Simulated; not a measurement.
# H_i (6-fold void) (0) in a 64-atom cell of AlH3 (R-3c)

Wanted: the geometry of H_i (6-fold void) at charge 0 in AlH3 (R-3c), and the states that it brings. We take a cell of 64 host atoms with 1 H put in.

Method: plane-wave PAW DFT, PBEsol; relaxation and single points of a defect supercell.

This is a report of a sequence of runs, with most program output left out.

### Step 1. Starting point

The cell holds 65 atoms: 16 Al and 49 H. Cell: a = 9.317 Å, b = 9.317 Å, c = 9.317 Å, α = 55.6°, β = 55.6°, γ = 55.6°. It derives from AlH3 (space group R-3c). Nearest the centre at fractional (0.091, 0.091, 0.091): H65 at 0.00 Å, H15 at 1.71 Å, H22 at 1.71 Å, H37 at 1.71 Å, H36 at 1.83 Å, H19 at 1.83 Å, H16 at 1.83 Å, Al2 at 2.13 Å.

As a file:

```xyz
65
Lattice="4.3455 2.5088 7.8505 -4.3455 2.5088 7.8505 0.0000 -5.0177 7.8505" Properties=species:S:1:pos:R:3 pbc="T T T"
Al    0.0000    0.0000    5.8878
Al    0.0000    0.0000    0.0000
H    -0.7552    1.2008    4.9065
H     1.4175    0.0536    4.9065
H     0.6623    1.2544    6.8691
H    -1.4175   -0.0536    6.8691
H     0.7552   -1.2008    6.8691
H    -0.6623   -1.2544    4.9065
Al    0.0000   -2.5088    9.8131
Al    0.0000   -2.5088    3.9252
H    -0.7552   -1.3081    8.8318
H     1.4175   -2.4552    8.8318
H     0.6623   -1.2544   10.7944
H    -1.4175   -2.5625   10.7944
H     0.7552   -3.7096   10.7944
H    -0.6623   -3.7633    8.8318
Al   -2.1727    1.2544    9.8131
Al   -2.1727    1.2544    3.9252
H    -2.9279    2.4552    8.8318
H    -0.7552    1.3081    8.8318
H    -1.5104    2.5088   10.7944
H    -3.5902    1.2008   10.7944
H    -1.4175    0.0536   10.7944
H    -2.8350    0.0000    8.8318
Al   -2.1727   -1.2544   13.7383
Al   -2.1727   -1.2544    7.8505
H    -2.9279   -0.0536   12.7570
H    -0.7552   -1.2008   12.7570
H    -1.5104    0.0000   14.7196
H    -3.5902   -1.3081   14.7196
H    -1.4175   -2.4552   14.7196
H    -2.8350   -2.5088   12.7570
Al    2.1727    1.2544    9.8131
Al    2.1727    1.2544    3.9252
H     1.4175    2.4552    8.8318
H     3.5902    1.3081    8.8318
H     2.8350    2.5088   10.7944
H     0.7552    1.2008   10.7944
H     2.9279    0.0536   10.7944
H     1.5104    0.0000    8.8318
Al    2.1727   -1.2544   13.7383
Al    2.1727   -1.2544    7.8505
H     1.4175   -0.0536   12.7570
H     3.5902   -1.2008   12.7570
H     2.8350    0.0000   14.7196
H     0.7552   -1.3081   14.7196
H     2.9279   -2.4552   14.7196
H     1.5104   -2.5088   12.7570
Al    0.0000    2.5088   13.7383
Al    0.0000    2.5088    7.8505
H    -0.7552    3.7096   12.7570
H     1.4175    2.5625   12.7570
H     0.6623    3.7633   14.7196
H    -1.4175    2.4552   14.7196
H     0.7552    1.3081   14.7196
H    -0.6623    1.2544   12.7570
Al    0.0000    0.0000   17.6635
Al    0.0000    0.0000   11.7757
H    -0.7552    1.2008   16.6822
H     1.4175    0.0536   16.6822
H     0.6623    1.2544   18.6448
H    -1.4175   -0.0536   18.6448
H     0.7552   -1.2008   18.6448
H    -0.6623   -1.2544   16.6822
H     0.0000    0.0000    2.1330
```

The host's dielectric constants go in as inputs: (4.97, 4.97, 5.17) for the electrons alone, (11.61, 11.61, 14.44) with the ions, computed on the host (DFPT, PBEsol).

The cell's shortest repeat is 8.7 Å.

Spin is on, and the cell's moment is fixed at 1 μB.

### Step 2. Relaxation, PBEsol

Random displacements of about 0.08 Å break the site symmetry at the start, so that the relaxation can reach a distorted minimum if there is one. Forces are taken at one point at (¼, ¼, ¼). The electron count is odd, so at least one spin is unpaired; this run locks the moment at 1 μB.

q0_M1.relax/input.yaml

```yaml
crystal:
  lattice:
    - [2.17272665, 1.25442433, 3.92522725]
    - [-2.17272665, 1.25442433, 3.92522725]
    - [0.0, -2.50884861, 3.92522727]
  atoms:
    - { symbol: Al, position: [0.5, 0.5, 0.5] }
    - { symbol: Al, position: [0.0, 0.0, 0.0] }
    - { symbol: H, position: [0.40241194, 0.75, 0.09758806] }
    - { symbol: H, position: [0.75, 0.09758806, 0.40241194] }
    - { symbol: H, position: [0.90241194, 0.59758806, 0.25] }
    - { symbol: H, position: [0.25, 0.90241194, 0.59758806] }
    - { symbol: H, position: [0.59758806, 0.25, 0.90241194] }
    - { symbol: H, position: [0.09758806, 0.40241194, 0.75] }
  supercell: [2, 2, 2]
  defects:
    - { interstitial: { symbol: H, position: [0.090567, 0.090567, 0.090567] } }
basis:
  ecutwfc: 420
  xc_grid: 2
hamiltonian:
  xc: pbesol
kpoints:
  mp_grid: { grid: [1, 1, 1], shift: [0.25, 0.25, 0.25] }
magnetization:
  spin_polarized: true
  initial_magnetization: 1
  spin_locking: { lock_magnetization: hard }
scf:
  occupations: { method: fixed }
  max_iter: 80
output:
  forces: true
  charged_corrections:
    epsilon: [4.97, 4.97, 5.17]
    static_epsilon: [11.61, 11.61, 14.44]
relax:
  f_tol: 0.02
  max_steps: 80
  random_displacement: { amplitude: 0.08, seed: 6242 }
checkpoint:
  write: "../q0_M1.relax.run"
  compress: false
  write_wavefunctions: true
  write_every: 100000
```

Command:

```bash
> dft run input.yaml --threads 2 --pin off --max-ram 3768MiB --backend cpu --events-out ev --progress --plain --runs-dir out
```

Wall time 2.3 min (2 threads of Intel Xeon Platinum 8259CL at 2.50GHz (Skylake/Cascade Lake), shared host); peak memory 1 GiB; 4.5 min of CPU time.

Step by step:

```
step  energy less that of the first step (eV)  largest force component (eV/Å)
   1                                   0.0000                          1.5152
   2                                  -1.4608                          0.5475
   3                                  -1.7163                          0.3157
   4                                  -1.8410                          0.3014
   5                                  -1.9207                          0.1234
   6                                  -1.9490                          0.2083
   7                                  -2.0342                          0.2660
   8                                  -2.0407                          0.3351
   9                                  -2.0518                          0.1388
  10                                  -2.0583                          0.0870
  11                                  -2.0633                          0.1827
  12                                  -2.0677                          0.2012
  13                                  -2.0801                          0.1408
  14                                  -2.1064                          0.2620
  15                                  -2.1143                          0.1162
  16                                  -2.1195                          0.0808
  17                                  -2.0977                          0.2369
  18                                  -2.1224                          0.0166
  19                                  -2.1225                          0.0201
  20                                  -2.1226                          0.0043
```

Relaxation step 17 was tried and not accepted.

The atoms that moved most (Å, from the sites as typed, ahead of the random displacement, the mean shift of all atoms taken out):

```
atom      dx      dy      dz  length
 H65   0.112   0.191   0.799   0.829
 H15  -0.215  -0.372  -0.012   0.430
 Al9   0.003   0.084  -0.061   0.104
Al34   0.071   0.044   0.036   0.091
 H11   0.003   0.069  -0.029   0.075
 H21  -0.071   0.010  -0.013   0.073
 H14   0.044  -0.056  -0.012   0.072
 H51   0.058   0.037   0.004   0.069
```

The largest force component ends at 0.0043 eV/Å, within the tolerance of 0.02 eV/Å. The energy fell by 2.12 eV, counted from the randomly displaced start.

Neighbours of H65 at the end:

```
atom  distance (Å)
 H15         0.859
 H22         1.656
 H37         1.658
  H4         2.369
 H16         2.371
 H19         2.383
  H3         2.384
  H8         2.545
 H36         2.547
```

Among the atoms that came to bonding distance: H15–H65 0.86 Å (from 1.71).

### Step 3. Single point on the relaxed structure

This run also reports how far each state near the gap is spread, and the spin density at the nuclei.

q0_M1.point/input.yaml

```yaml
crystal:
  checkpoint: "../q0_M1.relax.run"
  host: checkpoint
basis:
  ecutwfc: 420
  xc_grid: 2
hamiltonian:
  xc: pbesol
kpoints:
  mp_grid: { grid: [1, 1, 1], shift: [0.25, 0.25, 0.25] }
magnetization:
  spin_polarized: true
  initial_magnetization: 1
  spin_locking: { lock_magnetization: hard }
scf:
  occupations: { method: fixed }
  max_iter: 80
output:
  forces: true
  eigenvalues: true
  charged_corrections:
    epsilon: [4.97, 4.97, 5.17]
    static_epsilon: [11.61, 11.61, 14.44]
    defect_position: [0.090567, 0.090567, 0.090567]
  eigenstates: { localisation: true }
  populations: true
  efg: {}
checkpoint:
  read: "../q0_M1.relax.run"
  write: "../q0_M1.point.run"
  compress: false
  write_wavefunctions: false
  write_every: 100000
```

Elapsed: 18 s, on 2 threads; peak memory 1 GiB.

From eigenstates.tsv, first k-point; energies on the run's zero. The participation number counts the atoms that a state is spread over, of 65; bands count from 0.

```
spin  band  energy (eV)  occupation  participation  largest share on  share
down    42        0.970        1.00           38.8               H27   0.06
down    43        1.028        1.00           27.2               H55   0.13
down    44        1.246        1.00           36.3                H7   0.05
down    45        1.304        1.00           39.0               H36   0.05
down    46        1.337        1.00           46.8               H39   0.04
down    47        1.361        1.00           42.8               H35   0.05
down    48        4.493        0.00           40.4               H65   0.06
down    49        4.709        0.00           50.9              Al57   0.04
down    50        5.220        0.00           61.1              Al34   0.02
down    51        5.242        0.00           61.0              Al41   0.02
down    52        5.640        0.00           52.6               H65   0.03
  up    43        0.999        1.00           28.6               H55   0.12
  up    44        1.226        1.00           36.5                H7   0.05
  up    45        1.280        1.00           39.4               H16   0.05
  up    46        1.318        1.00           45.8               H39   0.04
  up    47        1.341        1.00           43.2               H35   0.05
  up    48        4.110        1.00           24.7               H65   0.11
  up    49        4.603        0.00           50.0              Al57   0.04
  up    50        5.186        0.00           60.0              Al34   0.03
  up    51        5.194        0.00           59.2              Al17   0.03
  up    52        5.539        0.00           53.2               Al1   0.03
  up    53        6.088        0.00           54.8               Al2   0.03
```

Under PBEsol at one point at (¼, ¼, ¼), the highest filled state is spin up, spread over 25 of 65 atoms, and the lowest empty one, 0.38 eV above it, is spin down, spread over 40 of 65 atoms.

Löwdin populations of the atoms near the centre, and their excess over far atoms of the same element, which can also hold differences between inequivalent host sites (the log counts sites from 0):

```
atom  distance from the centre (Å)  electrons  excess
 H65                          0.83      0.956  -0.251
 H15                          1.34      1.066  -0.141
 H22                          1.71      1.208   0.001
 H37                          1.74      1.209   0.001
 H36                          1.83      1.211   0.004
 H19                          1.85      1.213   0.006
 H16                          1.85      1.213   0.006
 Al2                          2.14      2.340   0.011
```

The atoms' spheres hold 0.22 of the 1 μB, none over 0.04 μB.

Isotropic hyperfine couplings from the contact spin densities (Fermi contact term with core polarisation, no dipolar part), the largest:

```
atom  isotope  distance from the centre (Å)  contact spin density (e/Å³)  A (MHz)
 Al9     27Al                          2.60                         1.71    295.4
Al34     27Al                          3.17                         1.70    294.3
 H65       1H                          0.83                        0.426    282.2
Al10     27Al                          3.10                        0.670    115.8
Al33     27Al                          2.55                        0.667    115.3
 Al2     27Al                          2.14                        0.656    113.2
 Al1     27Al                          3.73                        0.655    113.2
Al42     27Al                          4.84                        0.431     74.4
Al41     27Al                          4.81                        0.430     74.3
Al58     27Al                          5.32                        0.375     64.7
```

### Step 4. A variation

The first relaxation is repeated from another random start, with a change in its input.

q0_M1.try0/input.yaml

```yaml
crystal:
  lattice:
    - [4.3454533, 2.50884866, 7.85045451]
    - [-4.3454533, 2.50884866, 7.85045451]
    - [0.0, -5.01769723, 7.85045454]
  atoms:
    - { symbol: Al, position: [0.25, 0.25, 0.25] }
    - { symbol: Al, position: [0.0, 0.0, 0.0] }
[... 6 atom lines left out ...]
    - { symbol: Al, position: [0.25, 0.25, 0.75] }
[... 5 atom lines left out ...]
    - { symbol: H, position: [0.29879403, 0.125, 0.95120597] }
    - { symbol: H, position: [0.04879403, 0.20120597, 0.875] }
    - { symbol: Al, position: [0.25, 0.75, 0.25] }
[... 1 atom line left out ...]
    - { symbol: H, position: [0.20120597, 0.875, 0.04879403] }
[... 2 atom lines left out ...]
    - { symbol: H, position: [0.125, 0.95120597, 0.29879403] }
[... 10 atom lines left out ...]
    - { symbol: Al, position: [0.75, 0.25, 0.25] }
[... 2 atom lines left out ...]
    - { symbol: H, position: [0.875, 0.04879403, 0.20120597] }
    - { symbol: H, position: [0.95120597, 0.29879403, 0.125] }
[... 1 atom line left out ...]
    - { symbol: H, position: [0.79879403, 0.125, 0.45120597] }
[... 25 atom lines left out ...]
    - { symbol: H, position: [0.090567, 0.090567, 0.090567] }
  host:
    repeats: [2, 2, 2]
    atoms:
      - { symbol: Al, position: [0.5, 0.5, 0.5] }
      - { symbol: Al, position: [0.0, 0.0, 0.0] }
      # ... 6 more atoms of the perfect host
basis:
  ecutwfc: 420
  xc_grid: 2
hamiltonian:
  xc: pbesol
kpoints:
  mp_grid: { grid: [1, 1, 1], shift: [0.25, 0.25, 0.25] }
magnetization:
  spin_polarized: true
  initial_magnetization: 1
  spin_locking: { lock_magnetization: hard }
scf:
  occupations: { method: fixed }
  max_iter: 80
output:
  forces: true
  charged_corrections:
    epsilon: [4.97, 4.97, 5.17]
    static_epsilon: [11.61, 11.61, 14.44]
    defect_position: [0.090567, 0.090567, 0.090567]
relax:
  f_tol: 0.02
  max_steps: 40
  random_displacement: { amplitude: 0.08, seed: 6341 }
  constraints:
    - { sites: [4, 5, 6, 24, 25, 27, 28, 31, 40, 41, 42, 43, 45, 48, 49, 50, 54, 55, 56, 57], fix: xyz }
```

Wall time 1.9 min (2 threads); peak memory 0.96 GiB; 3.7 min of CPU time.

The run converged with other settings, drawn as a test and not checked for convergence; the results below rest on the first set.

What was changed: neighbours alone relax (within 4.5 A).

Its energy stands 0.029 eV above that of the sound run.

From the caveats of place-levels on the PBEsol run of this state at one point at (¼, ¼, ¼), each cut to its opening words:

- charge 0 (1 μB): its displacements don't fall off away from the defect: farther atoms stand 0.021 Å off the host's places
- charge 0 (1 μB): flagged: stability check not made

### Step 5. Summary of results

| Property | Result |
| --- | --- |
| charge | 0 |
| total moment | 1.00 μB, locked in the input |
| energy gained in the first finished relaxation of this state as set up | 2.12 eV, from the start as set up |
| largest displacement from the places given at the start | 0.83 Å |
| neighbours of H65 | H 0.86, H 1.66, H 1.66, H 2.37, H 2.37, H 2.38, H 2.38 Å |
| highest filled state at the first k-point | spin up, spread over 25 of 65 atoms |
| lowest empty state at the first k-point | 0.38 eV above it, spin down, spread over 40 of 65 atoms |
| largest contact hyperfine coupling | 295 MHz (27Al, Al9) |

At charge 0 the cell relaxes by 2.12 eV from its start (a figure that depends in part on that start) in its first finished relaxation; after the last one (PBEsol) atoms stand up to 0.83 Å from the places given at the start; at the first k-point the highest filled state is spread over 25 of 65 atoms and the lowest empty one lies 0.38 eV above it. place-levels (PBEsol) holds charge 0 at 1 μB, and puts (+1/0) at 2.84 eV (no change of the lowest state) and (0/−1) at 2.29 eV (no change of the lowest state) above the valence top, with a gap of 2.33 eV. The energy fell by 2.123 eV from the randomly displaced start; against the sites as typed, H65 ends farthest off, by 0.83 Å, once the mean shift is taken out. H65 ends 0.83 Å from where it was put, so the defect's name tells the start alone. Limits: one k-point off the zone centre stands for the whole zone; the images are only 8.7 Å apart; PBEsol makes the gap too small and tends to spread out bound carriers.

[Logs are printed without paths, hosts, clocks, repeated set-up lines and the standing remarks that a program may print on its own settings, such as how far it seeks lower states.]

[Hosts, paths, dates, database ids (printed as entryN), source tags and the programs' standing remarks are cut or masked in the printed files.]

[A defect's name tells the site on which it was built; relaxed atoms can leave that site.]

[For some hosts the program warned that the k-mesh of the response run may be too coarse for force constants and the static dielectric constant; such warnings are not shown here.]
